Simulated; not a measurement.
**Magnetic state of MnSe from several starts**

Wanted: the moments of MnSe and the energy of each order that was tried.

Main program and level: unnamed code; PBEsol with U = 4 eV on Mn d; plane-wave spin-polarised DFT, collinear, default PAW files, self-consistent single point.

The database entry behind the starting cell differs from later determinations by our own check (about 0.4 % short), so it need not match the best structure at ambient conditions.

### Step 1. The starting structure

Symmetry: Fm-3m, No. 225, cubic system. Conventional cell: a = 5.440 Å, b = 5.440 Å, c = 5.440 Å, α = 90.00°, β = 90.00°, γ = 90.00°. Nearest to Mn lie 6 Se at 2.72 Å. Nearest to Se lie 6 Mn at 2.72 Å. Farther neighbours and most contacts between anions are not listed.

Structure file:

```cif
data_structure
_symmetry_space_group_name_H-M 'Fm-3m'
_symmetry_Int_Tables_number 225
_cell_length_a 5.4400
_cell_length_b 5.4400
_cell_length_c 5.4400
_cell_angle_alpha 90.000
_cell_angle_beta 90.000
_cell_angle_gamma 90.000
_cell_volume 160.99
loop_
_atom_site_label
_atom_site_type_symbol
_atom_site_symmetry_multiplicity
_atom_site_Wyckoff_symbol
_atom_site_fract_x
_atom_site_fract_y
_atom_site_fract_z
_atom_site_occupancy
Mn1 Mn 4 a 0.00000 0.00000 0.00000 1
Se1 Se 4 b 0.50000 0.00000 0.00000 1
```

### Step 2. Order 1, typed as ferro +

The density is converged from the given moments; the state reached depends on that start.

All moments start parallel, the simplest order.

Input file input.yaml:

```yaml
crystal:
  lattice:
    - [0.0, 2.72, 2.72]
    - [2.72, 0.0, 2.72]
    - [2.72, 2.72, 0.0]
  atoms:
    - { symbol: Mn, position: [0.0, 0.0, 0.0], spin: 4.5 }
    - { symbol: Se, position: [0.5, 0.5, 0.5] }
magnetization:
  spin_polarized: true
kpoints:
  mp_grid: { grid: [8, 8, 8] }
hamiltonian:
  xc: pbesol
  hubbard:
    sites: [{ species: Mn, l: d, u_eff: 4.0 }]
    projectors: ortho-atomic
scf:
  occupations: { method: fermi_dirac, width: 0.1 }
checkpoint:
  write: ground.run
  compress: false
  write_wavefunctions: false
  write_every: 100000
```

Started as:

```bash
$ dft run input.yaml --threads 4 --pin off --max-ram 8192MiB --backend cpu --events-out ev --progress --plain --runs-dir out
```

Numbers of over 12 decimals in the logs are rounded to 6 here.

The program printed:

```text
Engine: dft, aarch64-unknown-linux-gnu
Pseudopotentials: kind: paw
Pseudopotential: Mn, paw, valence charge 15, recommended cutoff 420 eV (normal), Mn.paw
Pseudopotential: Se, paw, valence charge 16, recommended cutoff 420 eV (normal), Se.paw
Functional definition: PBEsol
  exchange = pbesol_x
  correlation = pbesol_c
Crystal: 2 atoms, lattice volume = 40.247 Å³
Basis set: ecut = 420 eV, 749 PW (Γ)
Bands: 22, of which v1, the nominal top of the filled ones, is band 16 counted from 1 (15 counted from 0)
Symmetry: 48 space group operations
Space group: Fm-3m (ITA 225), of the structure as read, at distance tolerance 3.4e-5 Å
Magnetic group: BNS 225.116 (UNI 1618), of the structure as read, at distance tolerance 3.4e-5 Å
k-points: 29 of 512
Non-local potential: Mn, projectors of the file, l = 0: 3, l = 1: 2, l = 2: 3, l = 3: 1
Non-local potential: Se, projectors of the file, l = 0: 2, l = 1: 2, l = 2: 3, l = 3: 1
PAW form: soft (Blöchl's): semilocal exchange-correlation on the pseudo side does not see the compensation charge
PAW frozen core: Mn, regenerated for the run's functional, and the local potential with it (the file was generated under x = pbe(κ = 0.804, μ = 0.219515), c = pbe(β = 0.066725))
PAW frozen core: Se, regenerated for the run's functional, and the local potential with it (the file was generated under x = pbe(κ = 0.804, μ = 0.219515), c = pbe(β = 0.066725))
PAW one-centre angular grid: Mn, 590 points (default); XC on 64 Gauss nodes
PAW one-centre angular grid: Se, 590 points (default); XC on 64 Gauss nodes
Initial density: superposition of atomic densities (chi_scale 0.1, normalization cell, long waves kept (reshape's long-wave potential 0.00 eV rms))
Starting moments: Σ|m| = 4.5 μB on 1 of 2 sites
Initial wavefunctions: pseudopotential atomic-orbital guess
Functional: x = pbesol(κ = 0.804, μ = 0.123457), c = pbesol(β = 0.046)
SCF iter   1: F=—  HF=-9294.077624 eV  |F-HF|=—  |Δ(HF+E_count)|=         —  Δρ=1.04e-1 (↑7.44e-2 ↓1.04e-1)  dr2=1.38e1  dr2_m=1.17e-1  M=4.127 μB ∫|m|=4.130 μB  β_m=0.30  ethr=3.10e-3  ⟨swp⟩=5.0  Hψ=5072  notcnv=0
preconditioner: auto → Kerker (q_TF=auto, 2.612 Å⁻¹)  [metal: Δε(μ)=0.017 eV  Ē_g=10.318 eV  σ=0.100 eV  W_gap=0.04  n_scr=14 (ndim 8)  ℏωp=21.1 eV  f_vac=0.000  D(μ)=2.98/eV (n_scr^D=26)]
spin=Collinear: Kerker preconditioning applied to the charge; magnetization (m = ρ↑ − ρ↓) channel mixes plain (no charge-response kernel on spin).
SCF iter   2: F=—  HF=-9292.453120 eV  |F-HF|=—  |Δ(HF+E_count)|=    1.62e0  Δρ=3.53e-2 (↑3.53e-2 ↓2.03e-2)  dr2=5.79e-1  dr2_m=1.91e-1  M=4.935 μB ∫|m|=4.941 μB  β_m=1.00  ethr=3.10e-3  ⟨swp⟩=3.0  Hψ=3209  notcnv=0  defer=1
SCF iter   3: F=—  HF=-9292.462464 eV  |F-HF|=—  |Δ(HF+E_count)|=   9.34e-3  Δρ=1.41e-2 (↑1.41e-2 ↓9.95e-3)  dr2=1.74e-1  dr2_m=8.60e-3  M=4.992 μB ∫|m|=4.998 μB  β_m=1.00  ethr=1.87e-3  ⟨swp⟩=2.2  Hψ=1985  notcnv=0  defer=1
SCF iter   4: F=—  HF=-9292.511124 eV  |F-HF|=—  |Δ(HF+E_count)|=   4.87e-2  Δρ=5.53e-3 (↑3.70e-3 ↓5.53e-3)  dr2=2.77e-2  dr2_m=1.49e-3  M=5.000 μB ∫|m|=5.003 μB  β_m=0.30  ethr=5.61e-4  ⟨swp⟩=3.0  Hψ=2793  notcnv=0  defer=1
Mixer restart at iter 4: flushing history
spin-set hold released at iteration 4 (site moments contracting): the magnetisation degrees of freedom join the quasi-Newton model from the next iteration; the mixer history was flushed
SCF iter   5: F=—  HF=-9292.555916 eV  |F-HF|=—  |Δ(HF+E_count)|=   4.48e-2  Δρ=4.46e-3 (↑2.71e-3 ↓4.46e-3)  dr2=1.83e-2  dr2_m=9.46e-4  M=5.000 μB ∫|m|=5.003 μB  β_m=0.65  ethr=8.93e-5  ⟨swp⟩=1.3  Hψ=1505  notcnv=0  defer=1
SCF iter   6: F=—  HF=-9292.596838 eV  |F-HF|=—  |Δ(HF+E_count)|=   4.09e-2  Δρ=1.25e-3 (↑1.25e-3 ↓6.52e-4)  dr2=4.10e-4  dr2_m=1.61e-4  M=5.000 μB ∫|m|=5.003 μB  β_m=0.68  ethr=5.90e-5  ⟨swp⟩=2.0  Hψ=1680  notcnv=0  defer=1
SCF iter   7: F=—  HF=-9292.596978 eV  |F-HF|=—  |Δ(HF+E_count)|=   1.40e-4  Δρ=3.18e-4 (↑3.18e-4 ↓3.14e-4)  dr2=1.19e-4  dr2_m=8.09e-6  M=5.000 μB ∫|m|=5.003 μB  β_m=0.79  ethr=1.32e-6  ⟨swp⟩=2.0  Hψ=2477  notcnv=0  defer=1
SCF iter   8: F=—  HF=-9292.597034 eV  |F-HF|=—  |Δ(HF+E_count)|=   5.59e-5  Δρ=1.30e-4 (↑1.30e-4 ↓1.07e-4)  dr2=1.80e-5  dr2_m=3.82e-7  M=5.000 μB ∫|m|=5.003 μB  β_m=0.89  ethr=3.83e-7  ⟨swp⟩=2.0  Hψ=1679  notcnv=0  defer=1
SCF iter   9: F=—  HF=-9292.597040 eV  |F-HF|=—  |Δ(HF+E_count)|=   6.11e-6  Δρ=5.26e-5 (↑5.26e-5 ↓3.21e-5)  dr2=2.18e-6  dr2_m=1.11e-7  M=5.000 μB ∫|m|=5.003 μB  β_m=0.95  ethr=5.79e-8  ⟨swp⟩=2.0  Hψ=1626  notcnv=0  defer=1
SCF iter  10: F=—  HF=-9292.597041 eV  |F-HF|=—  |Δ(HF+E_count)|=   5.16e-7  Δρ=1.41e-5 (↑1.41e-5 ↓1.40e-5)  dr2=4.40e-7  dr2_m=3.80e-9  M=5.000 μB ∫|m|=5.003 μB  β_m=0.88  ethr=7.03e-9  ⟨swp⟩=2.0  Hψ=2040  notcnv=0  defer=1
SCF iter  11: F=-9292.597041 eV  HF=-9292.597041 eV  |F-HF|=5.84e-9  |Δ(HF+E_count)|=   5.24e-8  Δρ=4.69e-6 (↑4.69e-6 ↓3.32e-6)  dr2=2.49e-8  dr2_m=1.49e-9  M=5.000 μB ∫|m|=5.003 μB  ethr=3.23e-10  ⟨swp⟩=3.4  Hψ=3191  notcnv=0
SCF 1 converged in 11 iterations: F = -9292.597041 eV  dr2 = 2.49e-8
  greatest PAW one-centre occupation: 1.003 electrons in one spin orbital (limit 2), on the Mn atom at site 0 (counted from 0), in its partial waves of l = 1
SCF converged after 11 iterations
Magnetization: 4.9999 μB (18.0000 up, 13.0000 down)
Absolute magnetization: 5.0001 μB (∫|ρ↑−ρ↓|, with the PAW one-centre terms)
Spin contamination: 0.0159 ħ² per cell (⟨S²⟩ above its minimum at these occupations)
Per-site moments (μB) at R_I (Å): [(4.558428, 1.122), (0.079268, 1.122)]
Free energy (F): -9292.597041 eV
Harris-Foulkes:  -9292.597041 eV  (|F-HF|=5.84e-9)
Internal energy: -9292.594512 eV  (E = F + TS)
E sigma→0 (E₀):  -9292.595777 eV
Entropy (-TS):   -0.002528 eV (-1.264 meV/atom)
Fermi energy:    11.228878 eV
--- Per-component energies (eV) ---
  E_band       = -660.664232
  E_kinetic    = 416.757341
  E_local      = -4405.780252  (includes V_loc(G=0)·N_el)
  E_nonlocal   = -338.675806
  E_hartree    = 2002.359540
  E_xc         = -213.393871
  E_vxc        = -239.439824  (∫ρ·V_xc dr)
  E_hubbard    = 0.568750  (on-site DFT+U / exact-exchange correction)
  E_vhub       = -9.403638  (the Hubbard potential's part of the band-sum identity)
  E_paw        = -3144.591618  (= ΣΔE_a)
  E_vpaw       = -88.835931  (= ΣTr[D̂ρ^β])
  E_aug_tail   = -0.000604  (compensation charges beyond the density's cutoff)
  E_ewald      = -3611.016093
  E_core_change = 1.178101  (= ΣΔE_core)
  E_smearing   = -0.002528  (= −TS)
  E_closure    = -0.000000  (closes the sum)
  Σ components = -9292.597041   (vs F -9292.597041, Δ=0.00e0)
Occupation matrices written to <dir>
```

Wall time 2 s (4 threads of Arm Neoverse V1, shared host); peak memory 0.34 GiB; 4.7 s of CPU time.

Site moment by atom:

```csv
atom,site moment (μB)
Mn1,4.56
Se2,0.08
```

The run ends ferromagnetic, with moments up to 4.56 μB.

### Step 3. Start 2: antiferro q=(0,1/2,1/2) +−

Wavevectors q are in fractions of the reciprocal vectors of the first cell as typed.

Opposed moments come next; the k mesh has the same density, so that energies compare.

The shells start from the occupation matrices of the lowest run so far, in the hope that the orders share one orbital state.

The cell is doubled to 4 atoms to hold this order.

Input file input.yaml:

```yaml
crystal:
  lattice:
    - [0.0, 2.72, 2.72]
    - [5.44, 0.0, 5.44]
    - [5.44, 2.72, 2.72]
  atoms:
    - { symbol: Mn, position: [0.0, 0.0, 0.0], spin: 4.5 }
    - { symbol: Mn, position: [0.0, 0.5, 0.0], spin: -4.5 }
    - { symbol: Se, position: [0.5, 0.0, 0.5] }
    - { symbol: Se, position: [0.5, 0.5, 0.5] }
magnetization:
  spin_polarized: true
kpoints:
  mp_grid: { grid: [8, 4, 8] }
hamiltonian:
  xc: pbesol
  hubbard:
    occupation_matrices:
      a0_more:
        matrix:
          - [0.9927, 0.0, 0.0, 0.0, 0.0]
          - [0.0, 0.998, 0.0, 0.0, 0.0]
          - [0.0, 0.0, 0.998, 0.0, 0.0]
          - [0.0, 0.0, 0.0, 0.9927, 0.0]
          - [0.0, 0.0, 0.0, 0.0, 0.998]
      a0_less:
        matrix:
          - [0.1093, 0.0, 0.0, 0.0, 0.0]
          - [0.0, 0.0239, 0.0, 0.0, 0.0]
          - [0.0, 0.0, 0.0239, 0.0, 0.0]
          - [0.0, 0.0, 0.0, 0.1093, 0.0]
          - [0.0, 0.0, 0.0, 0.0, 0.0239]
    sites:
      - { site: 0, l: d, u_eff: 4.0, starting_ns: [{ spin: up, occupation_matrix: a0_more }, { spin: down, occupation_matrix: a0_less }] }
      - { site: 1, l: d, u_eff: 4.0, starting_ns: [{ spin: up, occupation_matrix: a0_less }, { spin: down, occupation_matrix: a0_more }] }
    projectors: ortho-atomic
scf:
  occupations: { method: fermi_dirac, width: 0.1 }
  lower_state_search: "off"
checkpoint:
  write: ground.run
  compress: false
  write_wavefunctions: false
  write_every: 100000
```

The program printed:

```text
[...]
Crystal: 4 atoms, lattice volume = 80.495 Å³
Basis set: ecut = 420 eV, 1539 PW (Γ)
Bands: 43, of which v1, the nominal top of the filled ones, is band 31 counted from 1 (30 counted from 0)
Symmetry: 16 space group operations
[...]
k-points: 39 of 256
[...]
Starting moments: Σ|m| = 9 μB on 2 of 4 sites
Starting magnetic order: antiferromagnet; a translation exchanges its spin sublattices: spin-degenerate at every k-point
[...]
SCF iter   1: F=—  HF=-18588.407585 eV  |F-HF|=—  |Δ(HF+E_count)|=         —  Δρ=9.22e-2 (↑9.22e-2 ↓9.22e-2)  dr2=2.85e1  dr2_m=2.88e-1  M=0.000 μB ∫|m|=8.041 μB  β_m=0.30  ethr=3.10e-3  ⟨swp⟩=4.9  Hψ=5566  notcnv=0  defer=19
[...]
SCF iter   2: F=—  HF=-18584.983529 eV  |F-HF|=—  |Δ(HF+E_count)|=    3.42e0  Δρ=2.89e-2 (↑2.89e-2 ↓2.89e-2)  dr2=1.02e0  dr2_m=4.06e-1  M=0.000 μB ∫|m|=9.519 μB  β_m=1.00  ethr=3.10e-3  ⟨swp⟩=3.1  Hψ=3846  notcnv=0  defer=69
[...]
spin=Collinear: Resta preconditioning applied to the charge; magnetization (m = ρ↑ − ρ↓) channel mixes plain (no charge-response kernel on spin).
SCF iter   3: F=—  HF=-18584.972712 eV  |F-HF|=—  |Δ(HF+E_count)|=   1.08e-2  Δρ=1.17e-2 (↑1.17e-2 ↓1.17e-2)  dr2=3.36e-1  dr2_m=1.22e-2  M=0.000 μB ∫|m|=9.635 μB  β_m=1.00  ethr=1.65e-3  ⟨swp⟩=2.4  Hψ=2380  notcnv=0  defer=66
[...]
SCF iter  12: F=-18585.212706 eV  HF=-18585.212706 eV  |F-HF|=1.24e-10  |Δ(HF+E_count)|=   1.57e-8  Δρ=3.73e-7 (↑3.73e-7 ↓3.73e-7)  dr2=4.26e-10  dr2_m=2.93e-11  M=0.000 μB ∫|m|=9.748 μB  ethr=2.99e-11  ⟨swp⟩=1.4  Hψ=4684  notcnv=0
SCF 1 converged in 12 iterations: F = -18585.212706 eV  dr2 = 4.26e-10
[...]
SCF converged after 12 iterations
an eigenvalue changed by more than its tolerance at an iteration that met the thresholds in force, so the SCF went on 1 time: the last check found none over its tolerance
Magnetization: 0.0000 μB (31.0000 up, 31.0000 down)
Absolute magnetization: 9.7489 μB (∫|ρ↑−ρ↓|, with the PAW one-centre terms)
[...]
Per-site moments (μB) at R_I (Å): [(4.531551, 1.122000), (-4.531551, 1.122), (-0.024299, 1.122), (0.024299, 1.122000)]
Free energy (F): -18585.212706 eV
[...]
Internal energy: -18585.209093 eV  (E = F + TS)
E sigma→0 (E₀):  -18585.210900 eV
Entropy (-TS):   -0.003613 eV (-0.903 meV/atom)
Fermi energy:    11.171200 eV
[...]
--- Specified on-site occupations, and those of the state reported ---
  electrons in the specified blocks: 10.5394 specified, 10.5573 found
  site 1 (l=d) ↑: largest change of an orbital's occupation 0.0040; electrons 0.2903 specified, 0.3005 found; spectral distance 0.0053
  site 0 (l=d) ↓: largest change of an orbital's occupation 0.0040; electrons 0.2903 specified, 0.3005 found; spectral distance 0.0053
[...]
Occupation matrices written to <dir>
```

Wall time 3.8 s (4 threads); peak memory 0.57 GiB; 14 s of CPU time.

Site moment by atom:

```csv
atom,site moment (μB)
Mn1,4.53
Mn2,-4.53
Se3,-0.02
Se4,0.02
```

The run ends antiferromagnetic, with moments up to 4.53 μB, 4.66 meV an atom below the first run in free energy.

### Step 4. Run 3 (antiferro q=(0,0,1/2) +−)

The density is converged from the given moments; the state reached depends on that start.

To compare like with like, the orbital state of the lowest run so far is carried over.

The cell is doubled to 4 atoms to hold this order.

This run holds the same structure in another cell (b 7.693 → 3.847 Å, c 6.663 → 7.693 Å, α 30.0 → 60.0°, β 54.7 → 60.0°).

Input file input.yaml:

```yaml
crystal:
  lattice:
    - [0.0, 2.72, 2.72]
    - [2.72, 0.0, 2.72]
    - [5.44, 5.44, 0.0]
  atoms:
    - { symbol: Mn, position: [0.0, 0.0, 0.0], spin: 4.5 }
    - { symbol: Mn, position: [0.0, 0.0, 0.5], spin: -4.5 }
    - { symbol: Se, position: [0.5, 0.5, 0.25] }
    - { symbol: Se, position: [0.5, 0.5, 0.75] }
magnetization:
  spin_polarized: true
kpoints:
  mp_grid: { grid: [8, 8, 4] }
hamiltonian:
  xc: pbesol
  hubbard:
    occupation_matrices:
      a0_more:
        matrix:
          - [0.9924, 0.0, 0.0, 0.0001, 0.0]
          - [0.0, 0.9976, 0.0, 0.0, 0.0]
          - [0.0, 0.0, 0.998, 0.0, 0.0]
          - [0.0001, 0.0, 0.0, 0.9923, 0.0]
          - [0.0, 0.0, 0.0, 0.0, 0.9976]
      a0_less:
        matrix:
          - [0.1124, 0.0, 0.0, 0.0015, 0.0]
          - [0.0, 0.0263, 0.0, 0.0, 0.0]
          - [0.0, 0.0, 0.0247, 0.0, 0.0]
          - [0.0015, 0.0, 0.0, 0.1107, 0.0]
          - [0.0, 0.0, 0.0, 0.0, 0.0263]
    sites:
      - { site: 0, l: d, u_eff: 4.0, starting_ns: [{ spin: up, occupation_matrix: a0_more }, { spin: down, occupation_matrix: a0_less }] }
      - { site: 1, l: d, u_eff: 4.0, starting_ns: [{ spin: up, occupation_matrix: a0_less }, { spin: down, occupation_matrix: a0_more }] }
    projectors: ortho-atomic
scf:
  occupations: { method: fermi_dirac, width: 0.1 }
  lower_state_search: "off"
checkpoint:
  write: ground.run
  compress: false
  write_wavefunctions: false
  write_every: 100000
```

The program printed:

```text
[...]
Free energy (F): -18585.269561 eV
[...]
Internal energy: -18585.269503 eV  (E = F + TS)
E sigma→0 (E₀):  -18585.269532 eV
Entropy (-TS):   -0.000057 eV (-0.014 meV/atom)
Fermi energy:    11.146035 eV
[...]
--- Specified on-site occupations, and those of the state reported ---
  electrons in the specified blocks: 10.5566 specified, 10.6215 found
[...]
Occupation matrices written to <dir>
[key lines of the parts left out:]
SCF converged after 11 iterations
Magnetization: 0.0000 μB (31.0000 up, 31.0000 down)
```

It took 8.9 s on 4 threads; peak memory 0.92 GiB.

Site moment by atom:

```csv
atom,site moment (μB)
Mn1,4.46
Mn2,-4.46
Se3,0.00
Se4,0.00
```

The run ends antiferromagnetic, with moments up to 4.46 μB, 18.9 meV an atom below the first run in free energy.

(Part 1 of 2 ends here.)

[Logs and program files are shortened in this print: banners, set-up blocks, solver, clock and traceback lines can be left out without a mark of their own.]

[Logs are printed without paths, hosts, clocks, repeated set-up lines and the standing remarks that a program may print on its own settings, such as how far it seeks lower states.]

[Hosts, paths, dates, database ids (printed as entryN), source tags and the programs' standing remarks are cut or masked in the printed files.]

[Where a cell is said to come from a database of computed structures, the database is the Materials Project.]
